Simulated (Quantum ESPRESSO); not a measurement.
# AlCr2: which magnetic order is lowest

Wanted: the moments of AlCr2 and the energy of each order that was tried.

Program: Quantum ESPRESSO 7.5. Level of theory: PBE; plane waves with GBRV 1.5 PBE potentials, no spin-orbit coupling. Results are calculated unless marked as measured.

### Step 1. Set-up

It takes space group I4/mmm (No. 139, tetragonal). Conventional cell: a = 2.931 Å, b = 2.931 Å, c = 8.626 Å, α = 90.00°, β = 90.00°, γ = 90.00°. Al has 10 Cr at 2.61 to 2.72 Å nearest. Nearest to Cr lie 4 Cr at 2.36 Å and 5 Al at 2.61 to 2.72 Å. Farther neighbours are not listed.

The cell comes from Materials Project 2023-11-01, a database of computed structures, and need not be the stable phase.

### Step 2. Start 1: ferro ++

The signs are those of the starting moments on the seeded atoms, the atoms that are given a moment.

File pw.in:

```
&CONTROL
  calculation = 'scf'
  prefix = 'pwscf'
  outdir = './tmp'
  pseudo_dir = './pseudo'
  disk_io = 'nowf'
/
&SYSTEM
  ibrav = 0
  celldm(1) = 8
  nat = 3
  ntyp = 2
  ecutwfc = 40
  ecutrho = 280
  nbnd = 26
  occupations = 'smearing'
  smearing = 'fd'
  degauss = 0.00367493
  nspin = 2
  starting_magnetization(1) = 0
  starting_magnetization(2) = 0.1786
/
&ELECTRONS
  conv_thr = 6d-09
  electron_maxstep = 150
  mixing_beta = 0.3
/
ATOMIC_SPECIES
Al     26.9815 al_pbe_v1.uspp.F.UPF
Cr     51.9961 cr_pbe_v1.5.uspp.F.UPF
CELL_PARAMETERS alat
  -0.3461481422970    0.3461481422970    1.0187613359333
   0.3461481422970   -0.3461481422970    1.0187613359333
   0.3461481422970    0.3461481422970   -1.0187613359333
ATOMIC_POSITIONS crystal
Al      0.0000000000    0.0000000000    0.0000000000
Cr      0.3154927300    0.3154927300    0.0000000000
Cr      0.6845072700    0.6845072700    0.0000000000
K_POINTS automatic
14 14 14 0 0 0
```

Launch:

```console
> OMP_NUM_THREADS=1 mpirun -n 4 pw.x -nk 4 -in pw.in > pw.out
```

Output:

```text
Program PWSCF v.7.5 starts

     Message from routine setup:
     using ibrav=0 with symmetry is DISCOURAGED, use correct ibrav instead

     K-points division:     npool     =       4
     Subspace diagonalization in iterative solution of the eigenvalue problem:

     G-vector sticks info
     --------------------
     sticks:   dense  smooth     PW     G-vecs:    dense   smooth      PW
     Sum        1419     811    321                19719     8529    2105

     Using Slab Decomposition

     bravais-lattice index     =            0
     lattice parameter (alat)  =       8.0000  a.u.
     unit-cell volume          =     249.9922 (a.u.)^3
     number of atoms/cell      =            3
     number of atomic types    =            2
     number of electrons       =        31.00
     number of Kohn-Sham states=           26
     kinetic-energy cutoff     =      40.0000  Ry
     charge density cutoff     =     280.0000  Ry
     scf convergence threshold =      6.0E-09
     mixing beta               =       0.3000
     number of iterations used =            8  plain     mixing
     Exchange-correlation=  SLA  PW   PBX  PBC
                           (   1   4   3   4   0   0   0)

     celldm(1)=   8.000000  celldm(2)=   0.000000  celldm(3)=   0.000000
     celldm(4)=   0.000000  celldm(5)=   0.000000  celldm(6)=   0.000000

     crystal axes: (cart. coord. in units of alat)
               a(1) = (  -0.346148   0.346148   1.018761 )
               a(2) = (   0.346148  -0.346148   1.018761 )
               a(3) = (   0.346148   0.346148  -1.018761 )

     reciprocal axes: (cart. coord. in units 2 pi/alat)
               b(1) = (  0.000000  1.444468  0.490792 )
               b(2) = (  1.444468  0.000000  0.490792 )
               b(3) = (  1.444468  1.444468  0.000000 )

     PseudoPot. # 1 for Al read from file:
     al_pbe_v1.uspp.F.UPF
     Pseudo is Ultrasoft + core correction, Zval =  3.0
     Generated by new atomic code, or converted to UPF format
     Using radial grid of  893 points,  3 beta functions with:
                l(1) =   0
                l(2) =   1
                l(3) =   2
     Q(r) pseudized with  8 coefficients,  rinner =    0.900   0.900   0.900
                                                       0.900   0.900

     PseudoPot. # 2 for Cr read from file:
     cr_pbe_v1.5.uspp.F.UPF
     Pseudo is Ultrasoft + core correction, Zval = 14.0
     Generated by new atomic code, or converted to UPF format
     Using radial grid of  857 points,  6 beta functions with:
                l(1) =   0
                l(2) =   0
                l(3) =   1
                l(4) =   1
                l(5) =   2
                l(6) =   2
     Q(r) pseudized with  8 coefficients,  rinner =    0.950   0.950   0.950
                                                       0.950   0.950

     atomic species   valence    mass     pseudopotential
     Al                3.00    26.98150     Al( 1.00)
     Cr               14.00    51.99610     Cr( 1.00)

     Starting magnetic structure
     atomic species   magnetization
     Al              0.000
     Cr              0.179

     16 Sym. Ops., with inversion, found

   Cartesian axes

     site n.     atom                  positions (alat units)
         1        Al     tau(   1) = (   0.0000000   0.0000000   0.0000000  )
         2        Cr     tau(   2) = (   0.0000000   0.0000000   0.6428236  )
         3        Cr     tau(   3) = (   0.0000000   0.0000000   1.3946991  )

     number of k points=   244  Fermi-Dirac smearing, width (Ry)=  0.0037

     Number of k-points >= 100: set verbosity='high' to print them.

     Dense  grid:    19719 G-vectors     FFT dimensions: (  50,  50,  50)

     Smooth grid:     8529 G-vectors     FFT dimensions: (  40,  40,  40)

     Check: negative core charge=   -0.000006
     Generating pointlists ...
     new r_m :   0.2546 (alat units)  2.0368 (a.u.) for type    1
     new r_m :   0.2300 (alat units)  1.8399 (a.u.) for type    2

     Initial potential from superposition of free atoms

     starting charge      28.9975, renormalised to      31.0000

     negative rho (up, down):  4.753E-04 3.292E-04
     Starting wfcs are   24 randomized atomic wfcs +    2 random wfcs

     Self-consistent Calculation

     iteration #  1     ecut=    40.00 Ry     beta= 0.30
     Davidson diagonalization with overlap
     ethr =  1.00E-02,  avg # of iterations =  5.7

     negative rho (up, down):  1.082E-03 1.679E-03

     total energy              =    -356.44620517 Ry
     estimated scf accuracy    <       5.64873648 Ry

     total magnetization       =     1.22 Bohr mag/cell
     absolute magnetization    =     1.37 Bohr mag/cell

     iteration #  2     ecut=    40.00 Ry     beta= 0.30
     Davidson diagonalization with overlap
     ethr =  1.00E-02,  avg # of iterations =  2.1

     negative rho (up, down):  4.341E-04 1.742E-03

     total energy              =    -357.54603444 Ry
     estimated scf accuracy    <       0.85837069 Ry

     total magnetization       =     2.07 Bohr mag/cell
     absolute magnetization    =     2.20 Bohr mag/cell

     iteration #  3     ecut=    40.00 Ry     beta= 0.30
     Davidson diagonalization with overlap
     ethr =  2.77E-03,  avg # of iterations =  1.3

     negative rho (up, down):  3.105E-04 2.104E-03

     total energy              =    -357.68194106 Ry
     estimated scf accuracy    <       0.09380786 Ry

     total magnetization       =     1.44 Bohr mag/cell
     absolute magnetization    =     1.62 Bohr mag/cell

     [... further iterations left out ...]

     iteration # 12     ecut=    40.00 Ry     beta= 0.30
     Davidson diagonalization with overlap
     ethr =  1.30E-08,  avg # of iterations =  1.5

     negative rho (up, down):  4.798E-04 4.927E-04

     total energy              =    -357.72148210 Ry
     estimated scf accuracy    <       0.00000126 Ry

     total magnetization       =     0.02 Bohr mag/cell
     absolute magnetization    =     0.02 Bohr mag/cell

     iteration # 13     ecut=    40.00 Ry     beta= 0.30
     Davidson diagonalization with overlap
     ethr =  4.06E-09,  avg # of iterations =  2.0

     negative rho (up, down):  4.864E-04 4.855E-04

     total energy              =    -357.72148336 Ry
     estimated scf accuracy    <       0.00000011 Ry

     total magnetization       =     0.01 Bohr mag/cell
     absolute magnetization    =     0.01 Bohr mag/cell

     iteration # 14     ecut=    40.00 Ry     beta= 0.30
     Davidson diagonalization with overlap
     ethr =  3.57E-10,  avg # of iterations =  2.5

     negative rho (up, down):  4.856E-04 4.865E-04

     total energy              =    -357.72148459 Ry
     estimated scf accuracy    <       0.00000001 Ry

     total magnetization       =    -0.00 Bohr mag/cell
     absolute magnetization    =     0.00 Bohr mag/cell

     iteration # 15     ecut=    40.00 Ry     beta= 0.30
     Davidson diagonalization with overlap
     ethr =  3.66E-11,  avg # of iterations =  2.2

     negative rho (up, down):  4.859E-04 4.861E-04

     Magnetic moment per site  (integrated on atomic sphere of radius R)
     atom   1 (R=0.255)  charge=  1.5085  magn=  0.0000
     atom   2 (R=0.230)  charge= 11.9944  magn=  0.0001
     atom   3 (R=0.230)  charge= 11.9944  magn=  0.0001

     End of self-consistent calculation

     Number of k-points >= 100: set verbosity='high' to print the bands.

     the Fermi energy is    15.4499 ev

!    total energy              =    -357.72148468 Ry
     estimated scf accuracy    <          1.0E-09 Ry
     smearing contrib. (-TS)   =      -0.00164844 Ry
     internal energy E=F+TS    =    -357.71983624 Ry

     The total energy is F=E-TS. E is the sum of the following terms:
     one-electron contribution =    -190.12060772 Ry
     hartree contribution      =     109.76418828 Ry
     xc contribution           =     -49.36100383 Ry
     ewald contribution        =    -228.00241297 Ry

     total magnetization       =     0.00 Bohr mag/cell
     absolute magnetization    =     0.00 Bohr mag/cell

     convergence has been achieved in  15 iterations

=------------------------------------------------------------------------------=
   JOB DONE.
=------------------------------------------------------------------------------=
```

It took 2.4 min on 4 MPI ranks of Arm Neoverse V2, shared host; peak memory 0.54 GiB; 9.7 min of CPU time.

Spin moment in the atom's sphere by atom:

```tsv
atom	spin moment in the atom's sphere (μB)
Al1	0.0000
Cr2	0.0001
Cr3	0.0001
```

Read from the output:

```yaml
smearing_term_ts: 0.02243 eV
magnetization: 0 μB
absolute_magnetization: 0 μB
final_state: non-magnetic
```

### Step 3. Run 2 (antiferro +−)

Changes to pw.in since step 2:

```diff
@@ -11,6 +11,6 @@
   nat = 3
-  ntyp = 2
+  ntyp = 3
   ecutwfc = 40
   ecutrho = 280
-  nbnd = 26
+  nbnd = 23
   occupations = 'smearing'
@@ -21,2 +21,3 @@
   starting_magnetization(2) = 0.1786
+  starting_magnetization(3) = -0.1786
 /
@@ -29,3 +30,4 @@
 Al     26.9815 al_pbe_v1.uspp.F.UPF
-Cr     51.9961 cr_pbe_v1.5.uspp.F.UPF
+Cr1    51.9961 cr_pbe_v1.5.uspp.F.UPF
+Cr2    51.9961 cr_pbe_v1.5.uspp.F.UPF
 CELL_PARAMETERS alat
@@ -36,4 +38,4 @@
 Al      0.0000000000    0.0000000000    0.0000000000
-Cr      0.3154927300    0.3154927300    0.0000000000
-Cr      0.6845072700    0.6845072700    0.0000000000
+Cr1     0.3154927300    0.3154927300    0.0000000000
+Cr2     0.6845072700    0.6845072700    0.0000000000
 K_POINTS automatic
```

Output:

```text
[banner, memory and clock lines left out]
Program PWSCF v.7.5 starts

     Message from routine setup:
     using ibrav=0 with symmetry is DISCOURAGED, use correct ibrav instead

     bravais-lattice index     =            0
     lattice parameter (alat)  =       8.0000  a.u.
     unit-cell volume          =     249.9922 (a.u.)^3
     number of atoms/cell      =            3
     number of atomic types    =            3
     number of electrons       =        31.00
     number of Kohn-Sham states=           23
     kinetic-energy cutoff     =      40.0000  Ry
     charge density cutoff     =     280.0000  Ry
     scf convergence threshold =      6.0E-09
     mixing beta               =       0.3000
     number of iterations used =            8  plain     mixing
     Exchange-correlation=  SLA  PW   PBX  PBC
                           (   1   4   3   4   0   0   0)

     celldm(1)=   8.000000  celldm(2)=   0.000000  celldm(3)=   0.000000
     celldm(4)=   0.000000  celldm(5)=   0.000000  celldm(6)=   0.000000

     crystal axes: (cart. coord. in units of alat)
               a(1) = (  -0.346148   0.346148   1.018761 )
               a(2) = (   0.346148  -0.346148   1.018761 )
               a(3) = (   0.346148   0.346148  -1.018761 )

     reciprocal axes: (cart. coord. in units 2 pi/alat)
               b(1) = (  0.000000  1.444468  0.490792 )
               b(2) = (  1.444468  0.000000  0.490792 )
               b(3) = (  1.444468  1.444468  0.000000 )

     PseudoPot. # 1 for Al read from file:
     al_pbe_v1.uspp.F.UPF
     Pseudo is Ultrasoft + core correction, Zval =  3.0

     PseudoPot. # 2 for Cr read from file:
     cr_pbe_v1.5.uspp.F.UPF
     Pseudo is Ultrasoft + core correction, Zval = 14.0

     PseudoPot. # 3 for Cr read from file:
     cr_pbe_v1.5.uspp.F.UPF
     Pseudo is Ultrasoft + core correction, Zval = 14.0

     atomic species   valence    mass     pseudopotential
     Al                3.00    26.98150     Al( 1.00)
     Cr1              14.00    51.99610     Cr( 1.00)
     Cr2              14.00    51.99610     Cr( 1.00)

     Starting magnetic structure
     atomic species   magnetization
     Al              0.000
     Cr1             0.179
     Cr2            -0.179

      8 Sym. Ops. (no inversion) found

   Cartesian axes

     site n.     atom                  positions (alat units)
         1        Al     tau(   1) = (   0.0000000   0.0000000   0.0000000  )
         2        Cr1    tau(   2) = (   0.0000000   0.0000000   0.6428236  )
         3        Cr2    tau(   3) = (   0.0000000   0.0000000   1.3946991  )

     number of k points=   244  Fermi-Dirac smearing, width (Ry)=  0.0037

     Number of k-points >= 100: set verbosity='high' to print them.

     Dense  grid:    19719 G-vectors     FFT dimensions: (  50,  50,  50)

     Smooth grid:     8529 G-vectors     FFT dimensions: (  40,  40,  40)

     Check: negative core charge=   -0.000006
     Generating pointlists ...
     new r_m :   0.2546 (alat units)  2.0368 (a.u.) for type    1
     new r_m :   0.2300 (alat units)  1.8399 (a.u.) for type    2
     new r_m :   0.2300 (alat units)  1.8399 (a.u.) for type    3

     Initial potential from superposition of free atoms

     starting charge      28.9975, renormalised to      31.0000

     negative rho (up, down):  4.023E-04 4.023E-04
     Starting wfcs are   24 randomized atomic wfcs

     Self-consistent Calculation

     iteration #  1     ecut=    40.00 Ry     beta= 0.30
     Davidson diagonalization with overlap
     ethr =  1.00E-02,  avg # of iterations =  5.1

     negative rho (up, down):  1.371E-03 1.371E-03

     total energy              =    -356.57005871 Ry
     estimated scf accuracy    <       5.35231064 Ry

     total magnetization       =     0.00 Bohr mag/cell
     absolute magnetization    =     1.72 Bohr mag/cell

     iteration #  2     ecut=    40.00 Ry     beta= 0.30
     Davidson diagonalization with overlap
     ethr =  1.00E-02,  avg # of iterations =  2.7

     negative rho (up, down):  1.270E-03 1.273E-03

     total energy              =    -357.61755201 Ry
     estimated scf accuracy    <       0.61266525 Ry

     total magnetization       =     0.00 Bohr mag/cell
     absolute magnetization    =     3.28 Bohr mag/cell

     [... further iterations left out ...]

     iteration # 19     ecut=    40.00 Ry     beta= 0.30
     Davidson diagonalization with overlap
     ethr =  2.79E-10,  avg # of iterations =  2.0

     negative rho (up, down):  4.856E-04 4.858E-04

     total energy              =    -357.72148218 Ry
     estimated scf accuracy    <       0.00000002 Ry

     total magnetization       =     0.00 Bohr mag/cell
     absolute magnetization    =     0.02 Bohr mag/cell

     iteration # 20     ecut=    40.00 Ry     beta= 0.30
     Davidson diagonalization with overlap
     ethr =  7.28E-11,  avg # of iterations =  4.6

     negative rho (up, down):  4.860E-04 4.862E-04

     Magnetic moment per site  (integrated on atomic sphere of radius R)
     atom   1 (R=0.255)  charge=  1.5085  magn= -0.0000
     atom   2 (R=0.230)  charge= 11.9944  magn=  0.0003
     atom   3 (R=0.230)  charge= 11.9944  magn= -0.0002

     End of self-consistent calculation

     Number of k-points >= 100: set verbosity='high' to print the bands.

     the Fermi energy is    15.4499 ev

!    total energy              =    -357.72148468 Ry
     estimated scf accuracy    <          4.1E-09 Ry
     smearing contrib. (-TS)   =      -0.00164844 Ry
     internal energy E=F+TS    =    -357.71983625 Ry

     The total energy is F=E-TS. E is the sum of the following terms:
     one-electron contribution =    -190.12045417 Ry
     hartree contribution      =     109.76399817 Ry
     xc contribution           =     -49.36096728 Ry
     ewald contribution        =    -228.00241297 Ry

     total magnetization       =     0.00 Bohr mag/cell
     absolute magnetization    =     0.00 Bohr mag/cell

     convergence has been achieved in  20 iterations
```

Run time: 3.1 min. Hardware: 4 MPI ranks; peak memory 0.53 GiB; 12 min of CPU time.

Spin moment in the atom's sphere by atom:

```tsv
atom	spin moment in the atom's sphere (μB)
Al1	0.0000
Cr2	0.0003
Cr3	-0.0002
```

This step gave:

| Item | Value |
| --- | --- |
| smearing term TS | 0.02243 eV |
| magnetization | 0 μB |
| absolute magnetization | 0 μB |
| final state | non-magnetic |

### Step 4. Run 3 (antiferro q=(0,1/2,0) +−−+)

This order needs a doubled cell of 6 atoms. The wavevector q is in fractions of the reciprocal vectors of the crystal's primitive cell, as the cells of these inputs are built from it; moments change sign between cells as cos(2π q·R).

File pw.in:

```
&CONTROL
  calculation = 'scf'
  prefix = 'pwscf'
  outdir = './tmp'
  pseudo_dir = './pseudo'
  disk_io = 'nowf'
/
&SYSTEM
  ibrav = 0
  celldm(1) = 8
  nat = 6
  ntyp = 3
  ecutwfc = 40
  ecutrho = 280
  nbnd = 42
  occupations = 'smearing'
  smearing = 'fd'
  degauss = 0.00367493
  nspin = 2
  starting_magnetization(1) = 0
  starting_magnetization(2) = 0.1786
  starting_magnetization(3) = -0.1786
/
&ELECTRONS
  conv_thr = 1.2d-08
  electron_maxstep = 150
  mixing_beta = 0.3
/
ATOMIC_SPECIES
Al     26.9815 al_pbe_v1.uspp.F.UPF
Cr1    51.9961 cr_pbe_v1.5.uspp.F.UPF
Cr2    51.9961 cr_pbe_v1.5.uspp.F.UPF
CELL_PARAMETERS alat
  -0.3461481422970    0.3461481422970    1.0187613359333
   0.6922962845941   -0.6922962845941    2.0375226718666
   0.3461481422970    0.3461481422970   -1.0187613359333
ATOMIC_POSITIONS crystal
Al      0.0000000000    0.0000000000    0.0000000000
Al      0.0000000000    0.5000000000    0.0000000000
Cr1     0.3154927300    0.1577463650    0.0000000000
Cr2     0.3154927300    0.6577463650    0.0000000000
Cr2     0.6845072700    0.3422536350    0.0000000000
Cr1     0.6845072700    0.8422536350    0.0000000000
K_POINTS automatic
14 7 14 0 0 0
```

Output:

```text
     [... lines left out ...]
Program PWSCF v.7.5 starts
     [... lines left out ...]
     number of atoms/cell      =            6
     [... lines left out ...]
     number of electrons       =        62.00
     number of Kohn-Sham states=           42
     kinetic-energy cutoff     =      40.0000  Ry
     charge density cutoff     =     280.0000  Ry
     scf convergence threshold =      1.2E-08
     [... lines left out ...]
      4 Sym. Ops., with inversion, found
     [... lines left out ...]
     number of k points=   372  Fermi-Dirac smearing, width (Ry)=  0.0037
     [... lines left out ...]
     iteration # 19     ecut=    40.00 Ry     beta= 0.30
     [... lines left out ...]
     Magnetic moment per site  (integrated on atomic sphere of radius R)
     atom   1 (R=0.255)  charge=  1.5085  magn= -0.0000
     atom   2 (R=0.255)  charge=  1.5085  magn= -0.0000
     atom   3 (R=0.230)  charge= 11.9944  magn= -0.0001
     atom   4 (R=0.230)  charge= 11.9944  magn=  0.0005
     atom   5 (R=0.230)  charge= 11.9944  magn=  0.0005
     atom   6 (R=0.230)  charge= 11.9944  magn= -0.0001
     [... lines left out ...]
     the Fermi energy is    15.4499 ev
!    total energy              =    -715.44296936 Ry
     estimated scf accuracy    <          9.6E-09 Ry
     smearing contrib. (-TS)   =      -0.00329689 Ry
     [... lines left out ...]
     total magnetization       =     0.00 Bohr mag/cell
     absolute magnetization    =     0.00 Bohr mag/cell
     convergence has been achieved in  19 iterations
```

Wall time 17 min (4 MPI ranks); peak memory 1.6 GiB; 68 min of CPU time.

Spin moment in the atom's sphere by atom:

```tsv
atom	spin moment in the atom's sphere (μB)
Al1	0.0000
Al2	0.0000
Cr3	-0.0001
Cr4	0.0005
Cr5	0.0005
Cr6	-0.0001
```

This step gave:

```yaml
smearing_term_ts: 0.04486 eV
magnetization: 0 μB
absolute_magnetization: 0 μB
final_state: non-magnetic
```

[end of part 1 of 2]

[Logs and program files are shortened in this print: banners, set-up blocks, solver, clock and traceback lines can be left out without a mark of their own.]

[Logs are printed without paths, hosts, clocks, repeated set-up lines and the standing remarks that a program may print on its own settings, such as how far it seeks lower states.]

[Hosts, paths, dates, database ids (printed as entryN), source tags and the programs' standing remarks are cut or masked in the printed files.]

[Where a cell is said to come from a database of computed structures, the database is the Materials Project.]
